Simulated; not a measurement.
**Lattice dynamics of CdS (Hawleyite, F-43m)**

Aim: the vibrations of CdS (Hawleyite, F-43m), their spectra, and whether the structure is stable.

Program: an electronic-structure code. Level of theory: DFT PBE, scalar-relativistic, plane waves, PAW. Results are calculated unless marked as measured.

Most raw output is cut from this account.

### Step 1. The starting structure

The structure is cubic, space group F-43m (No. 216). The conventional cell has a = 5.833 Å, b = 5.833 Å, c = 5.833 Å, α = 90.00°, β = 90.00°, γ = 90.00°. Nearest to Cd lie 4 S at 2.53 Å. S has 4 Cd at 2.53 Å nearest. Farther neighbours and most contacts between anions are not listed.

As a file:

```cif
data_structure
_symmetry_space_group_name_H-M 'P 1'
_symmetry_Int_Tables_number 1
_cell_length_a 4.1246
_cell_length_b 4.1246
_cell_length_c 4.1246
_cell_angle_alpha 60.000
_cell_angle_beta 60.000
_cell_angle_gamma 60.000
_cell_volume 49.62
loop_
_atom_site_label
_atom_site_type_symbol
_atom_site_fract_x
_atom_site_fract_y
_atom_site_fract_z
_atom_site_occupancy
Cd1 Cd 0.00000 0.00000 0.00000 1
S2 S 0.25000 0.25000 0.25000 1
```

### Step 2. Bringing the structure to rest

The cell and atoms are relaxed, since residual forces and stress would shift the frequencies.

File input.yaml:

```yaml
crystal:
  lattice:
    - [0.0, 2.9165, 2.9165]
    - [2.9165, 0.0, 2.9165]
    - [2.9165, 2.9165, 0.0]
  atoms:
    - { symbol: Cd, position: [0.0, 0.0, 0.0] }
    - { symbol: S, position: [0.25, 0.25, 0.25] }
kpoints:
  mp_grid: { grid: [8, 8, 8] }
hamiltonian:
  xc: pbe
scf:
  occupations: { method: gaussian, width: 0.02 }
output:
  forces: true
  stress: true
  eigenvalues: true
relax:
  adjacent_minimum: "off"
  f_tol: 0.005
  max_steps: 80
  cell: { stress_tol: 0.05 }
```

Started as:

```sh
$ dft run input.yaml --threads 4 --pin off --max-ram 7168MiB --backend cpu --events-out ev --progress --plain --runs-dir out
```

The job ended after 3.7 s (4 threads of AMD EPYC 7R43, shared host; peak memory 0.41 GiB).

Relaxation path:

```csv
step,energy less that of the first step (eV),largest force component (eV/Å),pressure (GPa),volume (Å³)
1,0.0000,0.0000,2.85,49.62
2,-0.0201,0.0000,0.14,51.91
3,-0.0202,0.0000,0.01,52.04
4*,-0.0207,0.0000,0.01,52.04
```

Relaxation steps marked * repeat the geometry before them on a plane-wave basis chosen anew for their cell, so energy and pressure can jump there.

Forces are held to the 24 operations that the run works with; a distortion that breaks them can't arise in this run.

```
conventional cell, symmetrised  before  after  change
                         a (Å)   5.833  5.926  +1.6 %
                         b (Å)   5.833  5.926  +1.6 %
                         c (Å)   5.833  5.926  +1.6 %
              volume (Å³/atom)   24.81  26.02  +4.9 %
```

Final coordinates:

```xyz
2
Lattice="0.0000 2.9632 2.9632 2.9632 0.0000 2.9632 2.9632 2.9632 0.0000" Properties=species:S:1:pos:R:3 pbc="T T T"
Cd    0.0000    0.0000    0.0000
S     1.4816    1.4816    1.4816
```

Numbers from this step:

```yaml
pressure: 0.006316 GPa
gap_on_the_k_mesh: 1.042 eV
volume_per_atom: 26.02 Å³
direct_gap_on_mesh: 1.042 eV
```

In this step the volume went from 24.81 to 26.02 Å³/atom.

### Step 3. Tight relaxation

Phonons need a cell at rest on their own settings, so the relaxation is repeated with tight tolerances on forces and stress, using the mesh and the filling of the phonon run that follows.

input.yaml, the sections that differ from step 2:

```yaml
crystal:
  lattice:
    - [0.0, 2.9632110722, 2.9632110722]
    - [2.9632110722, 0.0, 2.9632110722]
    - [2.9632110722, 2.9632110722, 0.0]
  atoms:
    - { symbol: Cd, position: [0.0, 0.0, 0.0] }
    - { symbol: S, position: [0.25, 0.25, 0.25] }
scf:
  occupations: { method: fixed }
relax:
  adjacent_minimum: "off"
  f_tol: 0.001
  max_steps: 60
  cell: { stress_tol: 0.01 }
# kpoints, hamiltonian, output: as in step 2
```

The job ended after 1.9 s (4 threads; peak memory 0.4 GiB; 6.4 s of CPU time).

Little changed from the start: no atom moved by 0.005 Å and no cell edge by 0.1 %.

The forces vanish by symmetry and the pressure is 0.006 GPa, within the tolerances set. The cell now holds 26.02 Å³/atom.

### Step 4. Modes at Γ

The zone centre is the only wavevector solved here; it holds the modes that light can see, as far as symmetry allows. The response to a homogeneous field gives the Born charges and the dielectric tensor.

input.yaml, the sections that differ from step 3:

```yaml
output:
  eigenvalues: true
phonons:
  method: dfpt
  dielectric: true
  rigid_motions: translations
# crystal, kpoints, hamiltonian, scf: as in step 3
# relax: removed
```

The job ended after 25 s (4 threads; peak memory 0.72 GiB; 89 s of CPU time).

This step gave:

```yaml
sum_rule_residual_before_enforcement: 1.11e-4 eV/Å²
miss_of_the_charge_sum_rule: 2.17e-4 e
estimated_error_of_the_dielectric_tensor: 0.01631
estimated_error_of_the_born_charges: 0.02053 e
point_group: -43m
highest_optical_mode_at_the_zone_centre_no_lo_to_term: 216.0 cm⁻¹
lowest_optical_zone_centre_mode: 216.0 cm⁻¹
mean_high_frequency_dielectric_constant: 6.243
largest_born_charge_third_of_the_trace: 2.231 e
mean_static_dielectric_constant: 10.29
top_of_the_zone_centre_spectrum_with_the_field: 277.3 cm⁻¹
```

Without the LO-TO term. Patterns of degenerate modes are one choice out of their space. Modes at Γ, with each element's share of the kinetic energy:

| mode | frequency (cm⁻¹) | symmetry | Cd % | S % |
| --- | --- | --- | --- | --- |
| 1 | 0.0 | acoustic | 78 | 22 |
| 2 | 0.0 | acoustic | 78 | 22 |
| 3 | 0.0 | acoustic | 78 | 22 |
| 4 | 216.0 | T2 | 22 | 78 |
| 5 | 216.0 | T2 | 22 | 78 |
| 6 | 216.0 | T2 | 22 | 78 |

Displacements in mode 6 (216.0 cm⁻¹), the largest set to 1:
```
Cd1  0.00  0.15 -0.29
S2   0.00 -0.52  1.00
```

Optical modes at the zone centre, without and with the macroscopic field of the longitudinal modes; each column is sorted by frequency, so a row need not hold one and the same mode. Modes with and without the field, by row:

```
rank among optical modes  no field (cm⁻¹)  q along (1, 0, 0) (cm⁻¹)
                       1              216                       216
                       2              216                       216
                       3              216                     277.3
```

Born charge (rows field, columns displacement) (e), principal values of the symmetric part by kind of site:

```csv
atom,atoms with these values,low,middle,high,mean
Cd1,1,2.23,2.23,2.23,2.23
S2,1,-2.23,-2.23,-2.23,-2.23
```

In full for S2:

```
-2.23  0.00  0.00
 0.00 -2.23  0.00
 0.00  0.00 -2.23
```

High-frequency dielectric tensor:

```
6.24 0.00 0.00
0.00 6.24 0.00
0.00 0.00 6.24
```

Static dielectric tensor (ions relaxed, fixed cell):

```
10.29  0.00  0.00
 0.00 10.29  0.00
 0.00  0.00 10.29
```

Transverse modes. Infrared lines, with heights relative to the strongest:

| position (cm⁻¹) | label | relative intensity |
| --- | --- | --- |
| 216 | T2 | 100 |

Before it was imposed, the acoustic sum rule was missed by 1.1e-4 eV/Å² and the charge sum rule by 2.2e-4 e. Small misses are needed for a sound result but don't prove that mesh and cutoff are converged. The lowest optical mode is real, 216 cm⁻¹.

The log warns of the k mesh: “the force constants stand on the 8×8×8 k-mesh, whose period is 11.19 times the interband length at k = (0.0000, 0.0000, 0.0000), direct gap 1.042 eV, under 14: take them and everything formed from them as unconverged”.

### Step 5. Results

| Property | Result |
| --- | --- |
| space group after relaxation (within 0.01 Å) | F-43m |
| volume per atom | 26.0 Å³ |
| gap on the k-mesh | 1.04 eV |
| highest optical mode at the zone centre (no LO-TO term) | 216 cm⁻¹ |
| top of the zone-centre spectrum with the field | 277 cm⁻¹ |
| lowest optical zone-centre mode | 216 cm⁻¹ |
| mean high-frequency dielectric constant | 6.24 |
| mean static dielectric constant | 10.3 |
| largest Born charge (third of the trace) | 2.23 e |
| imaginary modes at Γ (the only wavevector solved) | none |

In words: The structure is stable against zone-centre distortions, since no mode there is imaginary; other wavevectors were not solved, so zone-boundary instabilities are untested. Without the field, the optical modes at Γ form one degenerate level at 216 cm⁻¹. No dispersion was computed. The highest mode in this list at Γ, 216.0 cm⁻¹, is mostly motion of S (78 % of the kinetic energy). With the macroscopic field of the longitudinal modes the top of the zone-centre spectrum lies at 277 cm⁻¹, against 216 cm⁻¹ without it. Lattice motion raises the mean dielectric constant from 6.243 to 10.29. The strongest infrared line is at 216 cm⁻¹. With the field response the log warns that the k mesh is coarse for the force constants too, so the frequencies may not be converged. These are harmonic frequencies at zero temperature: anharmonic shifts, linewidths and thermal expansion are left out.

[Logs are printed without paths, hosts, clocks, repeated set-up lines and the standing remarks that a program may print on its own settings, such as how far it seeks lower states.]

[Hosts, paths, dates, database ids (printed as entryN), source tags and the programs' standing remarks are cut or masked in the printed files.]
